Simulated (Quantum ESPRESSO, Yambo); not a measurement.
Planning a run of Yambo 5.3.0 on BN (Qingsongite). The input:

```
HF_and_locXC
gw0
dyson
ppa
em1d
rim_cut
RandQpts= 1000000
RandGvec= 1 RL
EXXRLvcs= 72 Ry
VXCRLvcs= 288 Ry
Chimod= "HARTREE"
% BndsRnXp
 1 | 53 |
%
NGsBlkXp= 15.5 Ry
% LongDrXp
 1 | 1 | 1 |
%
% GbndRnge
 1 | 53 |
%
DysSolver= "n"
ExtendOut
PPAPntXp= 27.21138 eV
% QPkrange
 1 | 16 | 2 | 8 |
%
GfnQPdb= "E < ./gw2_fix/ndb.QP"
```

```sh
OMP_NUM_THREADS=1 mpirun -n 4 yambo -F gw3.in -J gw3,gw1_W -C gw3 > gw3.log
```

The stored states that it reads are on a 6×6×6 mesh. It takes space group F-43m (No. 216, cubic). Conventional cell: a = 3.615 Å, b = 3.615 Å, c = 3.615 Å, α = 90.00°, β = 90.00°, γ = 90.00°. Nearest to B lie 4 N at 1.57 Å. Nearest to N lie 4 B at 1.57 Å. Farther neighbours and most contacts between anions are not listed.

**Question.** How long will it take on 4 MPI ranks of Arm Neoverse V1, shared host, and how much memory?

It took 1.9 min; on shared hardware allow 57 s to 3.8 min. Peak host memory was 1.2 GiB.

The screening grows as filled bands × empty bands × pairs of k points, times the square of the screening basis for the matrix.

[Paths, hosts, dates, memory and timing lines, banners, echoed tables and standing remarks are left out of the program output.]

[Logs are printed without paths, hosts, clocks, repeated set-up lines and the standing remarks that a program may print on its own settings, such as how far it seeks lower states.]

[Runs of the session that timed out or met a known fault of the program may be left out.]

[Hosts, paths, dates, database ids (printed as entryN), source tags and the programs' standing remarks are cut or masked in the printed files.]

[This study's Quantum ESPRESSO runs used version 7.5.]
